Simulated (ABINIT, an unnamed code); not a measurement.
# Quasiparticle gap of AgBr (Bromargyrite) in ABINIT, part 2 of 2

How does a plane-wave GW calculation on AgBr (Bromargyrite) run from the first input to the gap?

ABINIT 10.8.3; PBE and many-body steps on it, plane waves. Known limits of the many-body steps: not at the basis limit; d shell near the gap, gap tends to lie low; no spin-orbit coupling; coarse k mesh.

So far. Step 2 (Ground state): The gap is indirect, with the least direct gap 1.87 eV higher. Step 3 (Bands along the symmetry lines): The gap is 0.676 eV, as in the run before at this level.

## 4. Empty states on the mesh, 4×4×4 mesh, 114 bands

Level of this step: DFT, PBE, plane waves, norm-conserving pseudopotentials (ABINIT).

The sums over transitions need many empty states on a uniform mesh; this step solves for them.

run.abi reads:

```
acell 3*1.0 Angstrom
rprim 
  0.000000000000 2.887250000000 2.887250000000
  2.887250000000 0.000000000000 2.887250000000
  2.887250000000 2.887250000000 0.000000000000
ntypat 2
znucl 47 35
natom 2
typat 1 2
xred 
  0.000000000000 0.000000000000 0.000000000000
  0.500000000000 0.500000000000 0.500000000000
pp_dirpath "pseudos"
pseudos "Ag.upf, Br.upf"
ecut 37
ngkpt 4 4 4
nshiftk 1
shiftk 0 0 0
kptopt 1
chksymbreak 0
irdden 1
istwfk *1
nband 114
prtvol 0
optdriver 6
gwr_task "HDIAGO"
paral_kgb 0
occopt 1
indata_prefix "in"
outdata_prefix "out"
tmpdata_prefix "tmp"
```

Command:

```console
> OMP_NUM_THREADS=1 mpirun -n 8 abinit run.abi > log
```

Numbers of over 12 decimals in the logs are rounded to 6 here.

What it wrote:

```text
[banner, memory and clock lines left out]
.Version 10.8.3 of ABINIT. v10.8.2 released Aug 2026.

 Symmetries : space group Fm -3 m (#225); Bravais cF (face-center cubic)
[... echo of the input left out ...]
== DATASET  1 ==================================================================
-   mpi_nproc: 8, omp_nthreads: 1 (-1 if OMP is not activated)

--- !DatasetInfo
iteration_state: {dtset: 1, }
dimensions: {natom: 2, nkpt: 8, mband: 114, nsppol: 1, nspinor: 1, nspden: 1, mpw: 3512, }
cutoff_energies: {ecut:  37.0, pawecutdg:  -1.0, }
electrons: {nelect:   2.60000000E+01, charge:   0.00000000E+00, occopt:   1.00000000E+00, tsmear:   1.00000000E-02, }

.Using double precision arithmetic; gwpc =  8

- Reading GS density from: in_DEN

--- Pseudopotential description ------------------------------------------------
- Ag Generated using ONCVPSP code by D. R. Hamann
- 47.00000  19.00000  171031                  znucl, zion, pspdat
12 -101130 2 -1 1538                          pspcod,pspxc,lmax,lloc,mmax
     nproj     2     2     2
  pspatm : epsatm=   27.55768671
         --- l  ekb(1:nproj) -->
             0    9.557566   -0.414742
             1    3.443234   -0.133519
             2   -1.597169   -0.391124
 pspatm: atomic psp has been read  and splines computed

- Br Generated using ONCVPSP code by D. R. Hamann
- 35.00000   7.00000  171031                  znucl, zion, pspdat
12 -101130 2 -1 1098                          pspcod,pspxc,lmax,lloc,mmax
     nproj     2     2     2
  pspatm : epsatm=   11.64859065
         --- l  ekb(1:nproj) -->
             0    8.455549    0.878460
             1    5.292495    0.880691
             2    2.589748    0.385882
 pspatm: atomic psp has been read  and splines computed

   1.01936321E+03                                ecore*ucvol(ha*bohr**3)

 Total charge density [el/Bohr^3]
)     Maximum=    2.1427E+00  at reduced coord.    0.0667    0.9111    0.9778
)     Minimum=    2.0579E-03  at reduced coord.    0.5111    0.4889    0.4889
   Integrated=    2.6000E+01

 === KS gaps after direct diagonalization ===
 Indirect band gap semiconductor
 Fundamental gap:     0.676 (eV)
   VBM:     4.662 (eV) at k: [ 5.0000E-01,  0.0000E+00,  0.0000E+00]
   CBM:     5.338 (eV) at k: [ 0.0000E+00,  0.0000E+00,  0.0000E+00]
 Direct gap:         2.544 (eV) at k: [ 0.0000E+00,  0.0000E+00,  0.0000E+00]

== END DATASET(S) ==============================================================

 -outvars: echo values of variables after computation  --------
           etotal      0.0000000000E+00
            nband         114
             nkpt           8
          spgroup         225
 [... the other variables as echoed above ...]

 Calculation completed.
```

Numbers from this step:

- gap: 0.6764 eV
- k of the valence top: 0.5, 0, 0
- k of the conduction bottom: 0, 0, 0
- least direct gap: 2.544 eV
- k points computed: 8
- lowest point of the top converged band, above the valence top: 80.8682 eV

On this mesh the gap is 0.676 eV.

## 5. Screening, 4×4×4 mesh, 106 bands, screening to 149.7 eV

The RPA dielectric matrix is built and inverted for each q.

This step: RPA screening on PBE, plane waves, norm-conserving pseudopotentials.

run.abi: that of step 4 with these lines changed.

```diff
@@ -20,10 +20,11 @@
 chksymbreak 0
-irdden 1
 istwfk *1
-nband 114
-prtvol 0
-optdriver 6
-gwr_task "HDIAGO"
-paral_kgb 0
 occopt 1
+irdwfk 1
+optdriver 3
+nband 106
+ecuteps 5.5
+inclvkb 2
+awtr 1
+symchi 1
 indata_prefix "in"
```

What it wrote:

```text
.Version 10.8.3 of ABINIT. v10.8.2 released Aug 2026.

 Symmetries : space group Fm -3 m (#225); Bravais cF (face-center cubic)
[... echo of the input left out ...]
== DATASET  1 ==================================================================
-   mpi_nproc: 8, omp_nthreads: 1 (-1 if OMP is not activated)

--- !DatasetInfo
iteration_state: {dtset: 1, }
dimensions: {natom: 2, nkpt: 8, mband: 106, nsppol: 1, nspinor: 1, nspden: 1, mpw: 3512, }
cutoff_energies: {ecut:  37.0, pawecutdg:  -1.0, }
electrons: {nelect:   2.60000000E+01, charge:   0.00000000E+00, occopt:   1.00000000E+00, tsmear:   1.00000000E-02, }

 SCREENING: Calculation of the susceptibility and dielectric matrices

 Based on a program developped by R.W. Godby, V. Olevano, G. Onida, and L. Reining.
 Incorporated in ABINIT by V. Olevano, G.-M. Rignanese, and M. Torrent.
.Using double precision arithmetic ; gwpc =  8

[... cell and pseudopotentials left out ...]
--------------------------------------------------------------------------------

 ==== K-mesh for the wavefunctions ====
 Number of points in the irreducible wedge :     8
[... list of points left out ...]
 Together with 48 symmetry operations and time-reversal symmetry
 yields    64 points in the full Brillouin Zone.

 ==== Q-mesh for the screening function ====
 Number of points in the irreducible wedge :     8
[... list of points left out ...]
 Together with 48 symmetry operations and time-reversal symmetry
 yields    64 points in the full Brillouin Zone.

 setmesh: FFT mesh size selected  =    30x   30x   30
          total number of points  =        27000

 vcoul_init : cutoff-mode = AUXILIARY_FUNCTION
 q-points for optical limit:   1
     1)      0.000010    0.000020    0.000030

- screening: taking advantage of time-reversal symmetry
- Maximum band index for partially occupied states nbvw = 13
- Remaining bands to be divided among processors   nbcw = 93
- Number of bands treated by each node ~11

 Number of electrons calculated from density =   26.0000; Expected =   26.0000
 average of density, n =  0.080038
 r_s =    1.4395
 omega_plasma =   27.2899 [eV]

 calculating chi0 at frequencies [eV] :
  1    0.000000E+00    0.000000E+00
  2    0.000000E+00    2.728993E+01

--------------------------------------------------------------------------------
  q-point number  1        q = ( 0.000000, 0.000000, 0.000000) [r.l.u.]
--------------------------------------------------------------------------------
[... chi0 elements left out ...]
 For q-point:  0.000010 0.000020 0.000030
  dielectric constant =   6.7296
  dielectric constant without local fields =   7.2694

  Average fulfillment of the sum rule on Im[epsilon] for q-point    1 :     67.55  [%]
[... wings left out ...]
  q-point number  2        q = ( 0.250000, 0.000000, 0.000000) [r.l.u.]
--------------------------------------------------------------------------------
[... chi0 elements left out ...]
  Average fulfillment of the sum rule on Im[epsilon] for q-point    2 :     80.49  [%]

 [... 6 further q-points ...]
```

This step gave:

```
ε∞ with local fields, on this mesh, along the program's q direction : 6.730
the same without local fields                                       : 7.269
plasma frequency                                                    : 27.29 eV
plane waves in the screening matrix                                 : 181
```

Local fields lower ε∞ by 7 %. On a Γ-centred mesh this coarse the value itself is usually too large, while a short band sum pulls it down.

## 6. Self-energy, 4×4×4 mesh, 106 bands, screening to 149.7 eV

The self-energy is evaluated for the states that the input lists, and the levels follow from it, in one-shot runs by the linearised quasiparticle equation.

This step: G0W0 on PBE, plane waves, norm-conserving pseudopotentials.

run.abi: that of step 5 with these lines changed.

```diff
@@ -23,8 +23,17 @@
 irdwfk 1
-optdriver 3
+optdriver 4
 nband 106
+gwcalctyp 0
+ecutsigx 37
+symsigma 1
+nkptgw 2
+kptgw 
+  0.5000000000 0.0000000000 0.0000000000
+  0.0000000000 0.0000000000 0.0000000000
+bdgw 
+  12 15
+  11 17
 ecuteps 5.5
-inclvkb 2
-awtr 1
-symchi 1
+irdscr 1
+ppmodel 1
 indata_prefix "in"
```

What it wrote:

```text
.Version 10.8.3 of ABINIT. v10.8.2 released Aug 2026.

 Symmetries : space group Fm -3 m (#225); Bravais cF (face-center cubic)
[... echo of the input left out ...]
== DATASET  1 ==================================================================
-   mpi_nproc: 8, omp_nthreads: 1 (-1 if OMP is not activated)

--- !DatasetInfo
iteration_state: {dtset: 1, }
dimensions: {natom: 2, nkpt: 8, mband: 106, nsppol: 1, nspinor: 1, nspden: 1, mpw: 3512, }
cutoff_energies: {ecut:  37.0, pawecutdg:  -1.0, }
electrons: {nelect:   2.60000000E+01, charge:   0.00000000E+00, occopt:   1.00000000E+00, tsmear:   1.00000000E-02, }

 SIGMA: Calculation of the GW corrections

 Based on a program developped by R.W. Godby, V. Olevano, G. Onida, and L. Reining.
 Incorporated in ABINIT by V. Olevano, G.-M. Rignanese, and M. Torrent.
.Using double precision arithmetic ; gwpc =  8

[... cell and pseudopotentials left out ...]
--------------------------------------------------------------------------------

 ==== K-mesh for the wavefunctions ====
 Number of points in the irreducible wedge :     8
[... list of points left out ...]
 Together with 48 symmetry operations and time-reversal symmetry
 yields    64 points in the full Brillouin Zone.

 ==== Q-mesh for screening function ====
 Number of points in the irreducible wedge :     8
[... list of points left out ...]
 Together with 48 symmetry operations and time-reversal symmetry
 yields    64 points in the full Brillouin Zone.

 vcoul_init : cutoff-mode = AUXILIARY_FUNCTION
 q-points for optical limit:   1
     1)      0.000010    0.000020    0.000030
 setmesh: FFT mesh size selected  =    45x   45x   45
          total number of points  =        91125

 Number of electrons calculated from density =   26.0000; Expected =   26.0000
 average of density, n =  0.080038
 r_s =    1.4395
 omega_plasma =   27.2899 [eV]

 === KS Band Gaps ===
  >>>> For spin  1
   Minimum direct gap =   2.5442 [eV], located at k-point      :   0.0000  0.0000  0.0000
   Fundamental gap    =   0.6764 [eV], Top of valence bands at :   0.5000  0.0000  0.0000
                                       Bottom of conduction at :   0.0000  0.0000  0.0000
 SIGMA fundamental parameters:
 PLASMON POLE MODEL  1
 number of plane-waves for SigmaX                 3479
 number of plane-waves for SigmaC and W            181
 number of plane-waves for wavefunctions          3479
 number of bands                                   106
 number of independent spin polarizations            1
 number of spinorial components                      1
 number of k-points in IBZ                           8
 number of q-points in IBZ                           8
 number of symmetry operations                      48
 number of k-points in BZ                           64
 number of q-points in BZ                           64
 number of frequencies for dSigma/dE                 9
 frequency step for dSigma/dE [eV]                0.25
 number of omega for Sigma on real axis              0
 max omega for Sigma on real axis  [eV]           0.00
 zcut for avoiding poles [eV]                     0.10

 EPSILON^-1 parameters (SCR file):
 dimension of the eps^-1 matrix on file            181
 dimension of the eps^-1 matrix used               181
 number of plane-waves for wavefunctions          3479
 number of bands                                   106
 number of q-points in IBZ                           8
 number of frequencies                               2
 number of real frequencies                          1
 number of imag frequencies                          1

 matrix elements of self-energy operator (all in [eV])

 Perturbative Calculation

--- !SelfEnergy_ee
iteration_state: {dtset: 1, }
kpoint     : [   0.500,    0.000,    0.000, ]
spin       : 1
KS_gap     :    3.789
QP_gap     :    4.536
Delta_QP_KS:    0.746
data: !SigmaeeData |
     Band     E0 <VxcDFT>   SigX SigC(E0)      Z dSigC/dE  Sig(E)    E-E0       E
       12   4.662 -19.756 -24.013   3.485   0.798  -0.254 -20.372  -0.616   4.046
       13   4.662 -19.756 -24.013   3.485   0.798  -0.254 -20.372  -0.616   4.046
       14   8.451  -8.729  -4.696  -3.876   0.832  -0.202  -8.599   0.130   8.582
       15  11.151 -13.263  -7.266  -4.968   0.799  -0.252 -12.441   0.822  11.973

--- !SelfEnergy_ee
iteration_state: {dtset: 1, }
kpoint     : [   0.000,    0.000,    0.000, ]
spin       : 1
KS_gap     :    2.544
QP_gap     :    3.659
Delta_QP_KS:    1.115
data: !SigmaeeData |
     Band     E0 <VxcDFT>   SigX SigC(E0)      Z dSigC/dE  Sig(E)    E-E0       E
       11   2.794 -13.189 -16.662   2.462   0.797  -0.254 -13.995  -0.806   1.988
       12   2.794 -13.189 -16.662   2.462   0.797  -0.254 -13.995  -0.806   1.988
       13   2.794 -13.189 -16.662   2.462   0.797  -0.254 -13.995  -0.806   1.988
       14   5.338 -10.519  -6.429  -3.715   0.826  -0.211 -10.210   0.309   5.648
       15  14.594 -11.297  -6.448  -4.277   0.819  -0.221 -10.828   0.469  15.063
       16  14.594 -11.297  -6.448  -4.277   0.819  -0.221 -10.828   0.469  15.063
       17  14.594 -11.297  -6.448  -4.277   0.819  -0.221 -10.828   0.469  15.063

== END DATASET(S) ==============================================================
================================================================================

 -outvars: echo values of variables after computation  --------
           etotal      0.0000000000E+00
            nband         106
             nkpt           8
          spgroup         225
 [... the other variables as echoed above ...]

 Calculation completed.
```

This step gave:

```
G0W0 gap on the points computed              : 1.602 eV
starting gap on the mesh                     : 0.6764 eV
k of the valence top                         : 0.5, 0, 0
k of the conduction bottom                   : 0, 0, 0
Z at the valence top                         : 0.798
Z at the conduction bottom                   : 0.826
least direct G0W0 gap on the computed points : 3.660 eV
```

The gap on the mesh goes from 0.68 eV to 1.60 eV, a correction of +0.93 eV.

Limits: finite bands, cutoff and mesh; d shell near the gap, gap tends to lie low; no spin-orbit coupling; coarse k mesh. v1 is the top filled band, c1 the lowest empty one. Levels before and after the correction, in eV, zero at the valence-band top of each column:

```
           conduction bottom  valence top
Kohn-Sham               0.68         0.00
     G0W0               1.60         0.00
```

```
                     level  energy (eV)
Kohn-Sham  (0.5 0 0) v2-v1        0.000
Kohn-Sham     (0.5 0 0) c1        3.789
Kohn-Sham     (0.5 0 0) c2        6.489
Kohn-Sham          Γ v3-v1       -1.868
Kohn-Sham             Γ c1        0.676
Kohn-Sham          Γ c2-c4        9.932
     G0W0  (0.5 0 0) v2-v1        0.000
     G0W0     (0.5 0 0) c1        4.536
     G0W0     (0.5 0 0) c2        7.927
     G0W0          Γ v3-v1       -2.058
     G0W0             Γ c1        1.602
     G0W0          Γ c2-c4       11.017
```

## 8. Results

| Item | Value |
| --- | --- |
| PBE gap | 0.68 eV, indirect |
| G0W0 gap on the mesh | 1.60 eV |
| GW settings | 4×4×4 mesh, 106 bands, screening to 149.7 eV, Godby-Needs plasmon pole |
| known limits | not at the basis limit; d shell near the gap, gap tends to lie low; no spin-orbit coupling; coarse k mesh |

**Reading.** G0W0 moves the gap on the mesh from 0.68 eV to 1.60 eV (+0.93 eV), with Z of 0.80 and 0.83 at the edges. Local fields lower the RPA ε∞ on this mesh from 7.27 to 6.73; a Γ-centred mesh this coarse tends to raise both, most where the direct gap is narrow, while a short band sum lowers them. Only 2 of the mesh's irreducible points were corrected, so a valley elsewhere could overtake. The dearest step here is «empty states on the mesh». Bands and cutoff are finite, so the gap is not at the basis limit. The miss can reach some tenths of an eV and take either sign; the mesh is an error of its own. In the G0W0 run levels were corrected at 2 k points alone, so a gap called «on the mesh» is the least over those, and an edge elsewhere would be missed. The 4×4×4 mesh is coarse for this cell, which bears on the long-range parts of exchange and screening. A d shell, filled or nearly so, lies near the gap. One-shot GW converges very slowly in bands there, not always from below, and on a semilocal start the gap tends to come out low; starts rich in exact exchange can overshoot instead. The many-body steps are scalar-relativistic: spin-orbit coupling is not in them.

[Paths, hosts, dates, memory and timing lines, banners, echoed tables and standing remarks are left out of the program output.]

[Logs are printed without paths, hosts, clocks, repeated set-up lines and the standing remarks that a program may print on its own settings, such as how far it seeks lower states.]

[Runs of the session that timed out or met a known fault of the program may be left out.]

[Hosts, paths, dates, database ids (printed as entryN), source tags and the programs' standing remarks are cut or masked in the printed files.]

[G0W0 gaps are taken among the corrected bands and points alone; a level outside them can change the order at an edge.]

[Where the unnamed code stands beside ABINIT at settings called matched, ABINIT's density can come from a denser mesh and the files from another edition; pairs whose starting gaps differed by over 0.03 eV were left out, so agreement reads better than it is.]
